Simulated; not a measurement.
# AlRu (Pm-3m) under biaxial strain in the (001) plane, part 2 of 2

Wanted: the shifts of the zone-centre modes of AlRu (Pm-3m) with strain.

DFT LDA, scalar-relativistic, plane waves, PAW; PAW set soft_1.

So far, highest optical mode at the zone centre (no LO-TO term) (cm⁻¹): step 5 (zone-centre response at rest) 325.

### 7. Modes of this member: biaxial strain of +4 % in the (001) plane

The zone-centre modes follow for biaxial strain of +4 % in the (001) plane.

The input, input.yaml:

```yaml
crystal:
  lattice:
    - [3.0717838963, 0.0, 0.0]
    - [0.0, 3.0717838963, 0.0]
    - [0.0, 0.0, 2.8541128496]
  atoms:
    - { symbol: Al, position: [0.0, 0.0, 0.0] }
    - { symbol: Ru, position: [0.5, 0.5, 0.5] }
kpoints:
  mp_grid: { grid: [16, 16, 16] }
hamiltonian:
  xc: lda
  pseudopotentials: { kind: paw, paw: { folder: soft_1 }, xc_functional: pbe }
scf:
  occupations: { method: methfessel_paxton, width: 0.2 }
output:
  eigenvalues: true
phonons:
  method: dfpt
```

Started as:

```bash
$ dft run input.yaml --threads 4 --pin off --max-ram 10240MiB --backend cpu --events-out ev --progress --plain --runs-dir out
```

Numbers of over 12 decimals in the logs are rounded to 6 here.

Output:

```text
zone centre: on kpoints.mp_grid the ground state, and the responses unless they are solved on pairs of k-points, stand on 729 of the mesh's 4096 k-points, reduced under 8 symmetry operations, with k and −k counted as one. Each operation leaves every solved displacement unchanged or reverses it
[...]
Crystal: 2 atoms, lattice volume = 26.931 Å³
Basis set: ecut = 420 eV, 521 PW (Γ), exchange–correlation on 48×48×40 points (8 copies of the dense FFT grid, shifted against one another)
Bands: 14, of which v1, the nominal top of the filled ones, is band 10 counted from 1 (9 counted from 0)
Symmetry: 16 space group operations
k-points: 729 of 4096 (irreducible under 8 space group operations)
[...]
SCF iter   1: F=—  HF=-6273.460596 eV  |F-HF|=—  |Δ(HF+E_count)|=         —  Δρ=1.15e-1  dr2=4.28e0  ethr=3.10e-3  ⟨swp⟩=4.6  Hψ=48486  notcnv=0
[...]
SCF iter   9: F=-6272.411538 eV  HF=-6272.411538 eV  |F-HF|=1.82e-12  |Δ(HF+E_count)|=  5.46e-12  S|Δr|=    0.00e0  Δρ=5.71e-8  dr2=4.76e-13  ethr=1.00e-12  ⟨swp⟩=5.4  Hψ=39257  notcnv=0
SCF 1 converged in 9 iterations: F = -6272.411538 eV  dr2 = 4.76e-13
[...]
SCF converged after 9 iterations
[...]
Free energy (F): -6272.411538 eV
[...]
Internal energy: -6272.410728 eV  (E = F + TS)
E sigma→0 (E₀):  -6272.411336 eV
Entropy (-TS):   -0.000810 eV (-0.405 meV/atom)
Fermi energy:    15.657845 eV
Step filling:    the computed levels leave a gap of 0.0000 eV = 0.0 smearing widths at the electron count; against every level under it full and every level over it empty, smearing changes F+E_penalty+E_count by -0.034 meV and its σ→0 estimate by +0.168 meV
[...]
--- Band table (eV; the first three rows and the last of 729) ---
  k-point 0: bands = [... 6 lower, 12.0370, 15.4927, 15.9905, 15.9905, 20.8720, 20.8720, 23.1669, 26.1698]
  k-point 1: bands = [... 6 lower, 12.0844, 15.5063, 15.8558, 15.8558, 21.0513, 21.0513, 22.6196, 26.4884]
  k-point 2: bands = [... 6 lower, 12.2224, 15.5119, 15.5119, 15.5452, 21.5134, 21.5318, 21.5318, 26.0917]
  k-point 728: bands = [... 6 lower, 11.1307, 16.9537, 17.4531, 18.0846, 19.5816, 19.5816, 20.0294, 23.4289]
[...]
ASR residual: 7.708e-5 → 0.000e0 eV/Å²; symmetrization residual: 2.206e-6 eV/Å²
  ASR residual per site (eV/Å²): 9.86e-6 7.71e-5
  Γ frequencies (cm⁻¹): 0.00 0.00 0.00 285.72 298.82 298.82
[...]
```

It took 22 s on 4 threads of Arm Neoverse V2, shared host; peak memory 0.96 GiB.

This step gave:

| Property | Result |
| --- | --- |
| sum-rule residual before enforcement | 7.71e-5 eV/Å² |
| point group | 4/mmm |
| highest optical mode at the zone centre (no LO-TO term) | 298.8 cm⁻¹ |
| lowest optical zone-centre mode | 285.7 cm⁻¹ |

Patterns of degenerate modes are one choice out of their space. Modes at Γ, with each element's share of the kinetic energy:

| mode | frequency (cm⁻¹) | symmetry | Al % | Ru % |
| --- | --- | --- | --- | --- |
| 1 | 0.0 | acoustic | 21 | 79 |
| 2 | 0.0 | acoustic | 21 | 79 |
| 3 | 0.0 | acoustic | 21 | 79 |
| 4 | 285.7 | A2u | 79 | 21 |
| 5 | 298.8 | Eu | 79 | 21 |
| 6 | 298.8 | Eu | 79 | 21 |

The lowest optical mode is real, 286 cm⁻¹, and the highest lies at 298.8 cm⁻¹.

Between step 5 and this run (strain 4 %) the value for the highest optical mode at the zone centre (no LO-TO term) moves from 325 cm⁻¹ to 299 cm⁻¹ (-8 %).

### 8. Relaxation of a member: biaxial strain of -4 % in the (001) plane

The cell takes a biaxial strain of -4 % in the (001) plane. The strained lengths are held, while the rest of the cell and the atoms relax.

input.yaml, the sections that differ from step 7:

```yaml
crystal:
  lattice:
    - [2.8354928275, 0.0, 0.0]
    - [0.0, 2.8354928275, 0.0]
    - [0.0, 0.0, 3.0476375654]
  atoms:
    - { symbol: Al, position: [0.0, 0.0, 0.0] }
    - { symbol: Ru, position: [0.5, 0.5, 0.5] }
output:
  forces: true
  stress: true
  eigenvalues: true
relax:
  adjacent_minimum: "off"
  f_tol: 0.001
  max_steps: 60
  cell: { stress_tol: 0.01, fix: [a, b, gamma] }
# kpoints, hamiltonian, scf: as in step 7
# phonons: removed
```

Output:

```text
[...]
Crystal: 2 atoms, lattice volume = 24.503 Å³
Basis set: ecut = 420 eV, 471 PW (Γ)
Bands: 14, of which v1, the nominal top of the filled ones, is band 10 counted from 1 (9 counted from 0)
Symmetry: 16 space group operations
[...]
k-points: 405 of 4096
[...]
k-point 404: bands = [... 6 lower, 12.2816, 18.7362, 19.4738, 20.2690, 21.2089, 21.8036, 21.8036, 26.0969]
--- Relaxed structure (4 steps of the walk, 4 accepted, 2 SCFs on fresh bases) ---
[...]
cell:  # Å, volume = 24.7858 Å³
    - [2.8354928275, 0.0, 0.0]
    - [0.0, 2.8354928275, 0.0]
    - [0.0, 0.0, 3.082806]
  atoms:
    - { symbol: Al, position: [0, 0, 0.0] }
    - { symbol: Ru, position: [0.500000, 0.500000, 0.5] }
[key lines of the parts left out:]
SCF converged after 4 iterations
Free energy (F): -6272.398911 eV
Fermi energy:    17.321924 eV
P = ⅓ Tr σ = 10.6308 GPa (106.308 kbar)
```

Run time: 9.2 s. Hardware: 4 threads; peak memory 0.43 GiB.

The steps of the relaxation:

| step | energy less that of the first step (eV) | largest force component (eV/Å) | pressure (GPa) | volume (Å³) |
| --- | --- | --- | --- | --- |
| 1 | 0.0000 | 0.0000 | 13.66 | 24.50 |
| 2 | -0.0033 | 0.0000 | 10.73 | 24.78 |
| 3 | -0.0033 | 0.0000 | 10.64 | 24.78 |
| 4* | -0.0036 | 0.0000 | 10.65 | 24.78 |
| 5 | -0.0036 | 0.0000 | 10.63 | 24.79 |
| 6* | -0.0036 | 0.0000 | 10.63 | 24.79 |

Relaxation steps marked * repeat the geometry before them on a plane-wave basis chosen anew for their cell, so energy and pressure can jump there.

The run keeps the 16 symmetry operations that it works with, so distortions that break them were not tested.

| conventional cell, symmetrised | before | after | change |
| --- | --- | --- | --- |
| a (Å) | 2.835 | 2.835 | +0.0 % |
| b (Å) | 2.835 | 2.835 | +0.0 % |
| c (Å) | 3.048 | 3.083 | +1.2 % |
| volume (Å³/atom) | 12.25 | 12.39 | +1.2 % |

The relaxed structure:

```xyz
2
Lattice="2.8355 0.0000 0.0000 0.0000 2.8355 0.0000 0.0000 0.0000 3.0828" Properties=species:S:1:pos:R:3 pbc="T T T"
Al    0.0000    0.0000    0.0000
Ru    1.4177    1.4177    1.5414
```

Numbers from this step:

```
pressure        : 10.63 GPa
volume per atom : 12.39 Å³
```

The forces vanish by symmetry.

The cell grew by 1.2 % in volume.

### 9. Zone-centre modes of the member: biaxial strain of -4 % in the (001) plane

The zone-centre modes follow for biaxial strain of -4 % in the (001) plane.

input.yaml, the sections that differ from step 8:

```yaml
crystal:
  lattice:
    - [2.8354928275, 0.0, 0.0]
    - [0.0, 2.8354928275, 0.0]
    - [0.0, 0.0, 3.0828057161]
  atoms:
    - { symbol: Al, position: [0.0, 0.0, 0.0] }
    - { symbol: Ru, position: [0.5, 0.5, 0.5] }
output:
  eigenvalues: true
phonons:
  method: dfpt
# kpoints, hamiltonian, scf: as in step 8
# relax: removed
```

Output:

```text
[...]
Crystal: 2 atoms, lattice volume = 24.786 Å³
Basis set: ecut = 420 eV, 479 PW (Γ), exchange–correlation on 40×40×48 points (8 copies of the dense FFT grid, shifted against one another)
Bands: 14, of which v1, the nominal top of the filled ones, is band 10 counted from 1 (9 counted from 0)
Symmetry: 16 space group operations
k-points: 729 of 4096 (irreducible under 8 space group operations)
[...]
k-point 2: bands = [... 6 lower, 13.3389, 17.0816, 17.0816, 17.9169, 21.0988, 25.1021, 25.1021, 27.7292]
  k-point 728: bands = [... 6 lower, 12.2816, 18.7362, 19.4738, 20.2690, 21.2089, 21.8036, 21.8036, 26.0969]
[...]
ASR residual: 4.780e-5 → 0.000e0 eV/Å²; symmetrization residual: 2.771e-6 eV/Å²
  ASR residual per site (eV/Å²): 1.07e-5 4.78e-5
  Γ frequencies (cm⁻¹): 0.00 0.00 0.00 338.56 338.56 362.32
[...]
[key lines of the parts left out:]
SCF converged after 9 iterations
Free energy (F): -6272.398911 eV
Fermi energy:    17.321924 eV
```

It took 19 s on 4 threads; peak memory 0.9 GiB; 71 s of CPU time.

Numbers from this step:

```
sum-rule residual before enforcement                    : 4.78e-5 eV/Å²
highest optical mode at the zone centre (no LO-TO term) : 362.3 cm⁻¹
lowest optical zone-centre mode                         : 338.6 cm⁻¹
```

Patterns of degenerate modes are one choice out of their space. The modes at Γ (shares of kinetic energy by element, %):

| mode | frequency (cm⁻¹) | symmetry | Al % | Ru % |
| --- | --- | --- | --- | --- |
| 1 | 0.0 | acoustic | 21 | 79 |
| 2 | 0.0 | acoustic | 21 | 79 |
| 3 | 0.0 | acoustic | 21 | 79 |
| 4 | 338.6 | Eu | 79 | 21 |
| 5 | 338.6 | Eu | 79 | 21 |
| 6 | 362.3 | A2u | 79 | 21 |

Displacements in mode 4 (338.6 cm⁻¹), the largest set to 1:
```
Al1  0.00  1.00  0.00
Ru2  0.00 -0.27  0.00
```

Displacements in mode 6 (362.3 cm⁻¹), the largest set to 1:
```
Al1  0.00  0.00  1.00
Ru2  0.00  0.00 -0.27
```

The lowest optical mode is real, 339 cm⁻¹, and the highest lies at 362.3 cm⁻¹.

For the highest optical mode at the zone centre (no LO-TO term), step 5 gave 325 cm⁻¹; this run, with strain -4 %, gives 362 cm⁻¹ (+11 %).

### 10. All members side by side

The members are set side by side, also those not shown above.

Stress is positive in compression; energies are extrapolated to zero smearing, and E0 is that at rest; the edges not held and the atoms are relaxed in each cell; all runs use 16×16×16 k points and Methfessel-Paxton smearing of 0.2 eV. State of the crystal along the series:

| strain (%) | in-plane stress (GPa) | free strain along [001] (%) | E - E0 (meV/atom) |
| --- | --- | --- | --- |
| -4 | 15.95 | 4.373 | 49.6 |
| -3 | 11.66 | 3.183 | 27.48 |
| -2 | 7.606 | 2.049 | 12.04 |
| -1 | 3.715 | 0.9919 | 2.962 |
| 0 | 0.00369 | 0 | 0 |
| 1 | -3.511 | -0.9325 | 2.856 |
| 2 | -6.831 | -1.81 | 11.2 |
| 3 | -9.997 | -2.623 | 24.76 |
| 4 | -13.02 | -3.37 | 43.32 |

Optical modes are counted from below at rest and tracked from member to member by their patterns, and modes that stay within 0.3 cm⁻¹ of each other stand once; labels, where given, are those at rest; the edges not held and the atoms are relaxed in each cell; all runs use 16×16×16 k points and Methfessel-Paxton smearing of 0.2 eV. Optical modes along the series:

| strain (%) | optical mode 1 T1u, singlet (cm⁻¹) | optical mode 2 T1u, doublet (cm⁻¹) |
| --- | --- | --- |
| -4 | 362.3 | 338.6 |
| -3 | 353.6 | 336.6 |
| -2 | 344.5 | 333.8 |
| -1 | 335.1 | 330 |
| 0 | 325.4 | 325.4 |
| 1 | 315.4 | 319.8 |
| 2 | 305.5 | 313.6 |
| 3 | 295.5 | 306.6 |
| 4 | 285.7 | 298.8 |

Value and slope at zero strain of a cubic (a lower polynomial where under five rows exist) through the rows within 2 % of rest. Slopes at rest:

| mode | frequency (cm⁻¹) | shift per percent of strain (cm⁻¹) | shift per GPa of compressive stress (cm⁻¹) |
| --- | --- | --- | --- |
| optical mode 1 T1u, singlet | 325.3 | -9.82 | 2.72 |
| optical mode 2 T1u, doublet | 325.3 | -5.12 | 1.42 |

### 11. What came out

* members: 9
* highest optical mode at the zone centre (no LO-TO term), at rest: 325.4 cm⁻¹
* biaxial modulus in the (001) plane: 361 GPa
* optical mode 1 T1u, singlet, shift per percent: -9.82 cm⁻¹
* optical mode 2 T1u, doublet, shift per percent: -5.12 cm⁻¹

In words: The stress changes by 3.61 GPa for each percent, a biaxial modulus of 361 GPa in the (001) plane. For each percent the free edge responds with -0.96 %. The strain lowers the symmetry: the level at 325.4 cm⁻¹ splits, into 362.3 and 338.6 cm⁻¹ at -4 %. The fastest shift in the table of slopes is -9.8 cm⁻¹ for each percent (optical mode 1 T1u, singlet), or 2.7 cm⁻¹ for each GPa of compressive stress. For small strain, the measured shift of a line that Raman or infrared light can see, divided by its slope, estimates the stress, if the state of stress is of this kind. These are harmonic frequencies at zero temperature: anharmonic shifts, linewidths and thermal expansion are left out. With no gap, or one that is small against the smearing, the frequencies hang on the k mesh and the smearing, most of all near Kohn anomalies. The runs are without spin polarisation, although the cell has an odd electron count. The PAW files were made for PBE; the program adapts parts of them to the functional of the run, but their partial waves stay those of PBE, an approximation that was not tested in this session. Only the zone centre was solved, so an instability at another wavevector cannot show here.

[Logs are printed without paths, hosts, clocks, repeated set-up lines and the standing remarks that a program may print on its own settings, such as how far it seeks lower states.]

[Hosts, paths, dates, database ids (printed as entryN), source tags and the programs' standing remarks are cut or masked in the printed files.]
